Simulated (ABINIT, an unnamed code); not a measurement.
# Quasiparticle gap of TlCl (Pm-3m) in ABINIT, part 2 of 3

How does a plane-wave GW calculation on TlCl (Pm-3m) run from the first input to the gap?

ABINIT 10.8.3; PBE and many-body steps on it, plane waves. Known limits of the many-body steps: not at the basis limit; exchange with frozen shells missing; no spin-orbit coupling; coarse k mesh.

So far. Step 2 (Ground state): The gap is direct, at (0.500, 0.000, 0.000).

The database entry behind the starting cell differs from later determinations by our own check (0.1 to 0.3 % short, probably kX units), so it need not match the best structure at ambient conditions.

## (3) Bands along the symmetry lines

Level of this step: DFT, PBE, plane waves, norm-conserving pseudopotentials (ABINIT).

The cheap functional maps the bands first; the places of the edges decide which points the dearer methods must see.

File run.abi:

```
acell 3*1.0 Angstrom
rprim 
  3.834000000000 0.000000000000 0.000000000000
  0.000000000000 3.834000000000 0.000000000000
  0.000000000000 0.000000000000 3.834000000000
ntypat 2
znucl 81 17
natom 2
typat 1 2
xred 
  0.000000000000 0.000000000000 0.000000000000
  0.500000000000 0.500000000000 0.500000000000
pp_dirpath "pseudos"
pseudos "Tl.upf, Cl.upf"
ecut 27
iscf -2
irdden 1
kptopt 0
nkpt 50
kpt 
  0.00000000 0.00000000 0.00000000
  0.00000000 0.06250000 0.00000000
  0.00000000 0.12500000 0.00000000
  0.00000000 0.18750000 0.00000000
  0.00000000 0.25000000 0.00000000
  0.00000000 0.31250000 0.00000000
  0.00000000 0.37500000 0.00000000
  0.00000000 0.43750000 0.00000000
  0.00000000 0.50000000 0.00000000
  0.06250000 0.50000000 0.00000000
  0.12500000 0.50000000 0.00000000
  0.18750000 0.50000000 0.00000000
  0.25000000 0.50000000 0.00000000
  0.31250000 0.50000000 0.00000000
  0.37500000 0.50000000 0.00000000
  0.43750000 0.50000000 0.00000000
  0.50000000 0.50000000 0.00000000
  0.43750000 0.43750000 0.00000000
  0.37500000 0.37500000 0.00000000
  0.31250000 0.31250000 0.00000000
  0.25000000 0.25000000 0.00000000
  0.18750000 0.18750000 0.00000000
  0.12500000 0.12500000 0.00000000
  0.06250000 0.06250000 0.00000000
  0.00000000 0.00000000 0.00000000
  0.06250000 0.06250000 0.06250000
  0.12500000 0.12500000 0.12500000
  0.18750000 0.18750000 0.18750000
  0.25000000 0.25000000 0.25000000
  0.31250000 0.31250000 0.31250000
  0.37500000 0.37500000 0.37500000
  0.43750000 0.43750000 0.43750000
  0.50000000 0.50000000 0.50000000
  0.43750000 0.50000000 0.43750000
  0.37500000 0.50000000 0.37500000
  0.31250000 0.50000000 0.31250000
  0.25000000 0.50000000 0.25000000
  0.18750000 0.50000000 0.18750000
  0.12500000 0.50000000 0.12500000
  0.06250000 0.50000000 0.06250000
  0.00000000 0.50000000 0.00000000
  0.50000000 0.50000000 0.50000000
  0.50000000 0.50000000 0.43750000
  0.50000000 0.50000000 0.37500000
  0.50000000 0.50000000 0.31250000
  0.50000000 0.50000000 0.25000000
  0.50000000 0.50000000 0.18750000
  0.50000000 0.50000000 0.12500000
  0.50000000 0.50000000 0.06250000
  0.50000000 0.50000000 0.00000000
istwfk *1
nband 17
nbdbuf 2
tolwfr 1e-08
nstep 40
prtwf 0
prtvol 0
indata_prefix "in"
outdata_prefix "out"
tmpdata_prefix "tmp"
```

On the command line:

```bash
OMP_NUM_THREADS=1 mpirun -n 4 abinit run.abi > log
```

Numbers of over 12 decimals in the logs are rounded to 6 here.

Log:

```text
.Version 10.8.3 of ABINIT. v10.8.2 released Aug 2026.

 Symmetries : space group Pm -3 m (#221); Bravais cP (primitive cubic)
[... echo of the input left out ...]
== DATASET  1 ==================================================================
-   mpi_nproc: 4, omp_nthreads: 1 (-1 if OMP is not activated)

--- !DatasetInfo
iteration_state: {dtset: 1, }
dimensions: {natom: 2, nkpt: 50, mband: 17, nsppol: 1, nspinor: 1, nspden: 1, mpw: 2563, }
cutoff_energies: {ecut:  27.0, pawecutdg:  -1.0, }
electrons: {nelect:   2.00000000E+01, charge:   0.00000000E+00, occopt:   1.00000000E+00, tsmear:   1.00000000E-02, }

 Real(R)+Recip(G) space primitive vectors, cartesian coordinates (Bohr,Bohr^-1):
 R(1)=  7.2452100  0.0000000  0.0000000  G(1)=  0.1380222  0.0000000  0.0000000
 R(2)=  0.0000000  7.2452100  0.0000000  G(2)=  0.0000000  0.1380222  0.0000000
 R(3)=  0.0000000  0.0000000  7.2452100  G(3)=  0.0000000  0.0000000  0.1380222
 Unit cell volume ucvol=  3.8032330E+02 bohr^3
 Angles (23,13,12)=  9.00000000E+01  9.00000000E+01  9.00000000E+01 degrees

 getcut: wavevector=  0.0000  0.0000  0.0000  ngfft=  36  36  36
         ecut(hartree)=     27.000   => boxcut(ratio)=   2.12424

--- Pseudopotential description ------------------------------------------------
- Tl Generated using ONCVPSP code by D. R. Hamann
- 81.00000  13.00000  171031                  znucl, zion, pspdat
12 -101130 2 -1 2032                          pspcod,pspxc,lmax,lloc,mmax
     nproj     2     2     2
  pspatm : epsatm=   37.39256818
         --- l  ekb(1:nproj) -->
             0    6.295440    0.907352
             1    4.391343    0.897014
             2   -2.699491   -0.589612
 pspatm: atomic psp has been read  and splines computed

- Cl Generated using ONCVPSP code by D. R. Hamann
- 17.00000   7.00000  171031                  znucl, zion, pspdat
12 -101130 2 -1 1028                          pspcod,pspxc,lmax,lloc,mmax
     nproj     2     2     2
  pspatm : epsatm=    9.12776517
         --- l  ekb(1:nproj) -->
[...]
pspatm: atomic psp has been read  and splines computed

--------------------------------------------------------------------------------

================================================================================
 prteigrs : about to open file out_EIG
 Non-SCF case, kpt    1 (  0.00000  0.00000  0.00000), residuals and eigenvalues=
  3.56E-09  3.79E-09  8.24E-09  2.68E-09  3.08E-09  6.13E-09  4.80E-09  2.11E-09
  4.46E-09  6.37E-09  4.92E-09  9.24E-09  2.79E-09  7.43E-09  9.59E-09  1.25E-05
  2.33E-07
 -4.3003E-01 -2.8865E-01 -2.8865E-01 -2.7962E-01 -2.7962E-01 -2.7962E-01
 -9.1222E-02  2.0356E-02  2.0356E-02  2.0356E-02  3.6306E-01  3.6306E-01
  3.6363E-01  3.6363E-01  3.6363E-01  5.3611E-01  5.8774E-01
 Non-SCF case, kpt    2 (  0.00000  0.06250  0.00000), residuals and eigenvalues=
[...]
Non-SCF case, kpt    3 (  0.00000  0.12500  0.00000), residuals and eigenvalues=
[...]
2.17E-05
[...]
3.5676E-01  3.6660E-01  4.0679E-01  5.6644E-01  5.8495E-01
[...]
Non-SCF case, kpt   49 (  0.50000  0.50000  0.06250), residuals and eigenvalues=
[...]
3.6830E-01  3.8976E-01  4.9464E-01  4.9464E-01  5.2003E-01
 Non-SCF case, kpt   50 (  0.50000  0.50000  0.00000), residuals and eigenvalues=
[...]
-4.1688E-01 -2.8510E-01 -2.8178E-01 -2.8178E-01 -2.8051E-01 -2.7721E-01
 -4.7388E-02 -3.3374E-02 -3.3374E-02  3.7837E-02  2.5608E-01  2.5608E-01
  3.8522E-01  3.8736E-01  4.9206E-01  4.9206E-01  4.9896E-01

--- !ResultsGS
iteration_state: {dtset: 1, }
comment   : Summary of ground state results
lattice_vectors:
- [  7.2452100,   0.0000000,   0.0000000, ]
- [  0.0000000,   7.2452100,   0.0000000, ]
- [  0.0000000,   0.0000000,   7.2452100, ]
lattice_lengths: [   7.24521,    7.24521,    7.24521, ]
lattice_angles: [ 90.000,  90.000,  90.000, ] # degrees, (23, 13, 12)
lattice_volume:   3.8032330E+02
convergence: {deltae:  0.000E+00, res2:  0.000E+00, residm:  9.943E-09, diffor:  0.000E+00, }
etotal    :  -7.72772548E+01
entropy   :   0.00000000E+00
fermie    :   7.63143134E-02
cartesian_stress_tensor: null
pressure_GPa: null
xred      :
- [  0.0000E+00,   0.0000E+00,   0.0000E+00, Tl]
- [  5.0000E-01,   5.0000E-01,   5.0000E-01, Cl]
cartesian_forces: null
force_length_stats: {min: null, max: null, mean: null, }

 Integrated electronic density in atomic spheres:
 ------------------------------------------------
 Atom  Sphere_radius  Integrated_density
[...]
================================================================================

 ----iterations are completed or convergence reached----

 Mean square residual over all n,k,spin=   58.344E-10; max=  99.432E-10
 reduced coordinates (array xred) for    2 atoms
       0.000000000000      0.000000000000      0.000000000000
       0.500000000000      0.500000000000      0.500000000000

 cartesian coordinates (angstrom) at end:
    1      0.000000     0.000000     0.000000
    2      1.917000     1.917000     1.917000
 length scales=  1.889726125908  1.889726125908  1.889726125908 bohr
              =  1.000000000000  1.000000000000  1.000000000000 angstroms
 prteigrs : about to open file out_EIG
 Eigenvalues (hartree) for nkpt=  50  k points:
 kpt#   1, nband= 17, wtk=  1.00000, kpt=  0.0000  0.0000  0.0000 (reduced coord)
[...]
kpt#   2, nband= 17, wtk=  1.00000, kpt=  0.0000  0.0625  0.0000 (reduced coord)
[...]
kpt#   3, nband= 17, wtk=  1.00000, kpt=  0.0000  0.1250  0.0000 (reduced coord)
[...]
kpt#  49, nband= 17, wtk=  1.00000, kpt=  0.5000  0.5000  0.0625 (reduced coord)
[...]
0.52003
 kpt#  50, nband= 17, wtk=  1.00000, kpt=  0.5000  0.5000  0.0000 (reduced coord)
  -0.41688   -0.28510   -0.28178   -0.28178   -0.28051   -0.27721   -0.04739   -0.03337
  -0.03337    0.03784    0.25608    0.25608    0.38522    0.38736    0.49206    0.49206
   0.49896

== END DATASET(S) ==============================================================
================================================================================

 -outvars: echo values of variables after computation  --------
            nband          17
             nkpt          50
          spgroup         221
 [... the other variables as echoed above ...]

 Calculation completed.
```

Numbers from this step:

| Property | Result |
| --- | --- |
| gap | 2.083 eV |
| k of the valence top | 0, 0.5, 0 |
| k of the conduction bottom | 0, 0.5, 0 |
| least direct gap | 2.083 eV |

The gap is 2.083 eV, as in the run before at this level.

Electronic bands along the path, in eV, zero at the top of the highest filled band:

| point | band 7 | band 8 | band 9 | band 10 | band 11 | band 12 | band 13 | band 14 |
| --- | --- | --- | --- | --- | --- | --- | --- | --- |
| Γ | -4.56 | -1.52 | -1.52 | -1.52 | 7.80 | 7.80 | 7.82 | 7.82 |
| halfway | -5.02 | -1.32 | -1.32 | -1.02 | 4.44 | 7.18 | 7.18 | 8.17 |
| X | -5.44 | -1.09 | -1.09 | 0.00 | 2.08 | 6.56 | 6.56 | 8.76 |
| halfway | -4.87 | -2.21 | -1.07 | -1.01 | 3.49 | 5.45 | 7.27 | 9.28 |
| M | -3.37 | -2.98 | -2.98 | -1.05 | 4.89 | 4.89 | 8.41 | 8.46 |
| halfway | -4.88 | -2.28 | -1.19 | -0.48 | 4.12 | 5.60 | 7.27 | 9.34 |
| Γ | -4.56 | -1.52 | -1.52 | -1.52 | 7.80 | 7.80 | 7.82 | 7.82 |
| halfway | -4.60 | -1.97 | -1.97 | -0.62 | 4.83 | 4.83 | 5.36 | 10.59 |
| R | -2.16 | -2.01 | -2.01 | -2.01 | 2.54 | 2.54 | 2.54 | 12.84 |
| halfway | -4.30 | -2.19 | -1.60 | -1.27 | 3.74 | 4.04 | 6.31 | 10.50 |
| X | -5.44 | -1.09 | -1.09 | 0.00 | 2.08 | 6.56 | 6.56 | 8.76 |
| jump to R | -2.16 | -2.01 | -2.01 | -2.01 | 2.54 | 2.54 | 2.54 | 12.84 |
| halfway | -2.89 | -2.56 | -2.56 | -1.57 | 3.67 | 3.67 | 4.82 | 10.16 |
| M | -3.37 | -2.98 | -2.98 | -1.05 | 4.89 | 4.89 | 8.41 | 8.46 |

The electronic bands as a text plot (rows in eV, shown from -8.0 to 7.8 only):

```
    7.5 |++++       +     +++++++++
    6.8 |+   +++++++            ++ ++                +++++     +
    6.2 | +      ++           ++     +              +   +     +
    5.5 |  +       ++      +++        +++++           ++
    4.9 |            ++++++   +         ++        ++ +       +  +
    4.2 |   +        +    ++++            +++    +  +       + ++
    3.5 |    +      +                      ++     ++++      ++
    2.9 |     +   ++                         +  ++    ++  ++
    2.2 |      +++                            ++        ++
    1.6 |
    0.9 |
    0.2 |       **                                       *
   -0.4 |    ***  **        ***      *****            ***
   -1.1 | ************************ **     *         ******    ***
   -1.7 |**       ** *    *   **************************  ****
   -2.4 |           * * ** ***               ********     ****
   -3.1 |            ******                **    *           ****
   -3.7 |             * **                        **
   -4.4 |**          *    *     *****   ***         *
   -5.0 |  ****   ***      *****     ***             ***
   -5.7 |      ***                                      **
   -6.4 |
   -7.0 |
   -7.7 |
         Γ      X      M          Γ            R        X|R     M
```

## (4) Empty states on the mesh, 4×4×4 mesh, 66 bands

The sums over transitions need many empty states on a uniform mesh; this step solves for them.

File run.abi:

```
acell 3*1.0 Angstrom
rprim 
  3.834000000000 0.000000000000 0.000000000000
  0.000000000000 3.834000000000 0.000000000000
  0.000000000000 0.000000000000 3.834000000000
ntypat 2
znucl 81 17
natom 2
typat 1 2
xred 
  0.000000000000 0.000000000000 0.000000000000
  0.500000000000 0.500000000000 0.500000000000
pp_dirpath "pseudos"
pseudos "Tl.upf, Cl.upf"
ecut 27
ngkpt 4 4 4
nshiftk 1
shiftk 0 0 0
kptopt 1
chksymbreak 0
iscf -2
irdden 1
istwfk *1
nband 66
nbdbuf 6
tolwfr 1e-09
nstep 60
prtvol 0
indata_prefix "in"
outdata_prefix "out"
tmpdata_prefix "tmp"
```

Log:

```text
.Version 10.8.3 of ABINIT. v10.8.2 released Aug 2026.

 Symmetries : space group Pm -3 m (#221); Bravais cP (primitive cubic)
[... echo of the input left out ...]
== DATASET  1 ==================================================================
-   mpi_nproc: 4, omp_nthreads: 1 (-1 if OMP is not activated)

--- !DatasetInfo
iteration_state: {dtset: 1, }
dimensions: {natom: 2, nkpt: 10, mband: 66, nsppol: 1, nspinor: 1, nspden: 1, mpw: 2560, }
cutoff_energies: {ecut:  27.0, pawecutdg:  -1.0, }
electrons: {nelect:   2.00000000E+01, charge:   0.00000000E+00, occopt:   1.00000000E+00, tsmear:   1.00000000E-02, }

 Real(R)+Recip(G) space primitive vectors, cartesian coordinates (Bohr,Bohr^-1):
 R(1)=  7.2452100  0.0000000  0.0000000  G(1)=  0.1380222  0.0000000  0.0000000
 R(2)=  0.0000000  7.2452100  0.0000000  G(2)=  0.0000000  0.1380222  0.0000000
 R(3)=  0.0000000  0.0000000  7.2452100  G(3)=  0.0000000  0.0000000  0.1380222
 Unit cell volume ucvol=  3.8032330E+02 bohr^3
 Angles (23,13,12)=  9.00000000E+01  9.00000000E+01  9.00000000E+01 degrees

 getcut: wavevector=  0.0000  0.0000  0.0000  ngfft=  36  36  36
         ecut(hartree)=     27.000   => boxcut(ratio)=   2.12424

--- Pseudopotential description ------------------------------------------------
- Tl Generated using ONCVPSP code by D. R. Hamann
- 81.00000  13.00000  171031                  znucl, zion, pspdat
12 -101130 2 -1 2032                          pspcod,pspxc,lmax,lloc,mmax
     nproj     2     2     2
  pspatm : epsatm=   37.39256818
         --- l  ekb(1:nproj) -->
             0    6.295440    0.907352
             1    4.391343    0.897014
             2   -2.699491   -0.589612
 pspatm: atomic psp has been read  and splines computed

- Cl Generated using ONCVPSP code by D. R. Hamann
- 17.00000   7.00000  171031                  znucl, zion, pspdat
12 -101130 2 -1 1028                          pspcod,pspxc,lmax,lloc,mmax
     nproj     2     2     2
  pspatm : epsatm=    9.12776517
         --- l  ekb(1:nproj) -->
[...]
pspatm: atomic psp has been read  and splines computed

--------------------------------------------------------------------------------

================================================================================
 prteigrs : about to open file out_EIG
 Non-SCF case, kpt    1 (  0.00000  0.00000  0.00000), residuals and eigenvalues=
  5.17E-10  3.02E-10  5.77E-10  3.18E-10  3.54E-10  4.44E-10  3.00E-10  1.84E-10
  3.94E-10  4.97E-10  1.65E-10  4.75E-10  1.78E-10  2.64E-10  5.54E-10  4.07E-10
  1.31E-10  4.28E-10  6.29E-10  2.97E-10  4.89E-10  9.11E-10  1.86E-10  4.35E-10
[...]
1.98E-04  2.71E-04
 -4.3003E-01 -2.8865E-01 -2.8865E-01 -2.7962E-01 -2.7962E-01 -2.7962E-01
 -9.1222E-02  2.0356E-02  2.0356E-02  2.0356E-02  3.6306E-01  3.6306E-01
  3.6363E-01  3.6363E-01  3.6363E-01  5.3610E-01  5.8774E-01  5.8774E-01
[...]
1.7560E+00  1.7560E+00  1.7969E+00  1.7969E+00  1.8649E+00  1.8654E+00
  1.8654E+00  1.8654E+00  1.9021E+00  2.0077E+00  2.0087E+00  2.0098E+00
 prteigrs : prtvol=0 or 1, do not print more k-points.

--- !ResultsGS
iteration_state: {dtset: 1, }
comment   : Summary of ground state results
lattice_vectors:
- [  7.2452100,   0.0000000,   0.0000000, ]
- [  0.0000000,   7.2452100,   0.0000000, ]
- [  0.0000000,   0.0000000,   7.2452100, ]
lattice_lengths: [   7.24521,    7.24521,    7.24521, ]
lattice_angles: [ 90.000,  90.000,  90.000, ] # degrees, (23, 13, 12)
lattice_volume:   3.8032330E+02
convergence: {deltae:  0.000E+00, res2:  0.000E+00, residm:  9.877E-10, diffor:  0.000E+00, }
etotal    :  -7.72772548E+01
entropy   :   0.00000000E+00
fermie    :   7.63143134E-02
cartesian_stress_tensor: null
pressure_GPa: null
xred      :
- [  0.0000E+00,   0.0000E+00,   0.0000E+00, Tl]
- [  5.0000E-01,   5.0000E-01,   5.0000E-01, Cl]
cartesian_forces: null
force_length_stats: {min: null, max: null, mean: null, }

 Integrated electronic density in atomic spheres:
 ------------------------------------------------
 Atom  Sphere_radius  Integrated_density
[...]
================================================================================

 ----iterations are completed or convergence reached----

 Mean square residual over all n,k,spin=   48.451E-11; max=  98.771E-11
 reduced coordinates (array xred) for    2 atoms
       0.000000000000      0.000000000000      0.000000000000
       0.500000000000      0.500000000000      0.500000000000

 cartesian coordinates (angstrom) at end:
    1      0.000000     0.000000     0.000000
    2      1.917000     1.917000     1.917000
 length scales=  1.889726125908  1.889726125908  1.889726125908 bohr
              =  1.000000000000  1.000000000000  1.000000000000 angstroms
 prteigrs : about to open file out_EIG
 Eigenvalues (hartree) for nkpt=  10  k points:
 kpt#   1, nband= 66, wtk=  0.01563, kpt=  0.0000  0.0000  0.0000 (reduced coord)
[...]
1.66833    1.69453    1.69453    1.69453    1.73430    1.75597    1.75597    1.75597
   1.79688    1.79688    1.86488    1.86540    1.86540    1.86540    1.90213    2.00765
   2.00872    2.00981
 prteigrs : prtvol=0 or 1, do not print more k-points.

== END DATASET(S) ==============================================================
================================================================================

 -outvars: echo values of variables after computation  --------
            nband          66
             nkpt          10
          spgroup         221
 [... the other variables as echoed above ...]

 Calculation completed.
```

This step gave:

* gap: 2.083 eV
* k of the valence top: 0.5, 0, 0
* k of the conduction bottom: 0.5, 0, 0
* least direct gap: 2.083 eV
* k points computed: 10
* lowest point of the top converged band, above the valence top: 46.44 eV

On this mesh the gap is 2.083 eV.

## (5) Screening, 4×4×4 mesh, 60 bands, screening to 119.7 eV

The RPA dielectric matrix is built and inverted for each q.

This step: RPA screening on PBE, plane waves, norm-conserving pseudopotentials.

run.abi, as its differences from that of step 4:

```diff
@@ -20,10 +20,11 @@
 chksymbreak 0
-iscf -2
-irdden 1
 istwfk *1
-nband 66
-nbdbuf 6
-tolwfr 1e-09
-nstep 60
-prtvol 0
+occopt 1
+irdwfk 1
+optdriver 3
+nband 60
+ecuteps 4.4
+inclvkb 2
+awtr 1
+symchi 1
 indata_prefix "in"
```

Log:

```text
.Version 10.8.3 of ABINIT. v10.8.2 released Aug 2026.

 Symmetries : space group Pm -3 m (#221); Bravais cP (primitive cubic)
[... echo of the input left out ...]
== DATASET  1 ==================================================================
-   mpi_nproc: 4, omp_nthreads: 1 (-1 if OMP is not activated)

--- !DatasetInfo
iteration_state: {dtset: 1, }
dimensions: {natom: 2, nkpt: 10, mband: 60, nsppol: 1, nspinor: 1, nspden: 1, mpw: 2560, }
cutoff_energies: {ecut:  27.0, pawecutdg:  -1.0, }
electrons: {nelect:   2.00000000E+01, charge:   0.00000000E+00, occopt:   1.00000000E+00, tsmear:   1.00000000E-02, }

 SCREENING: Calculation of the susceptibility and dielectric matrices

 Based on a program developped by R.W. Godby, V. Olevano, G. Onida, and L. Reining.
 Incorporated in ABINIT by V. Olevano, G.-M. Rignanese, and M. Torrent.
.Using double precision arithmetic ; gwpc =  8

[... cell and pseudopotentials left out ...]
--------------------------------------------------------------------------------

 ==== K-mesh for the wavefunctions ====
 Number of points in the irreducible wedge :    10
[... list of points left out ...]
 Together with 48 symmetry operations and time-reversal symmetry
 yields    64 points in the full Brillouin Zone.

 ==== Q-mesh for the screening function ====
 Number of points in the irreducible wedge :    10
[... list of points left out ...]
 Together with 48 symmetry operations and time-reversal symmetry
 yields    64 points in the full Brillouin Zone.

 setmesh: FFT mesh size selected  =    24x   24x   24
          total number of points  =        13824

 vcoul_init : cutoff-mode = AUXILIARY_FUNCTION
 q-points for optical limit:   1
     1)      0.000010    0.000020    0.000030

- screening: taking advantage of time-reversal symmetry
- Maximum band index for partially occupied states nbvw = 10
- Remaining bands to be divided among processors   nbcw = 50
- Number of bands treated by each node ~12

 Number of electrons calculated from density =   20.0000; Expected =   20.0000
 average of density, n =  0.052587
 r_s =    1.6558
 omega_plasma =   22.1205 [eV]

 calculating chi0 at frequencies [eV] :
  1    0.000000E+00    0.000000E+00
  2    0.000000E+00    2.212046E+01

--------------------------------------------------------------------------------
  q-point number  1        q = ( 0.000000, 0.000000, 0.000000) [r.l.u.]
--------------------------------------------------------------------------------
[... chi0 elements left out ...]
 For q-point:  0.000010 0.000020 0.000030
  dielectric constant =   5.4870
  dielectric constant without local fields =   6.5588

  Average fulfillment of the sum rule on Im[epsilon] for q-point    1 :     66.11  [%]
[... wings left out ...]
  q-point number  2        q = ( 0.250000, 0.000000, 0.000000) [r.l.u.]
--------------------------------------------------------------------------------
[... chi0 elements left out ...]
  Average fulfillment of the sum rule on Im[epsilon] for q-point    2 :     96.53  [%]

 [... 8 further q-points ...]
```

Numbers from this step:

- ε∞ with local fields, on this mesh, along the program's q direction: 5.487
- the same without local fields: 6.559
- plasma frequency: 22.12 eV
- plane waves in the screening matrix: 171

Local fields lower ε∞ by 16 %. On a Γ-centred mesh this coarse the value itself is usually too large, while a short band sum pulls it down.

(Continued in part 3 of 3.)

[Paths, hosts, dates, memory and timing lines, banners, echoed tables and standing remarks are left out of the program output.]

[Logs are printed without paths, hosts, clocks, repeated set-up lines and the standing remarks that a program may print on its own settings, such as how far it seeks lower states.]

[Runs of the session that timed out or met a known fault of the program may be left out.]

[Hosts, paths, dates, database ids (printed as entryN), source tags and the programs' standing remarks are cut or masked in the printed files.]

[G0W0 gaps are taken among the corrected bands and points alone; a level outside them can change the order at an edge.]

[Where the unnamed code stands beside ABINIT at settings called matched, ABINIT's density can come from a denser mesh and the files from another edition; pairs whose starting gaps differed by over 0.03 eV were left out, so agreement reads better than it is.]
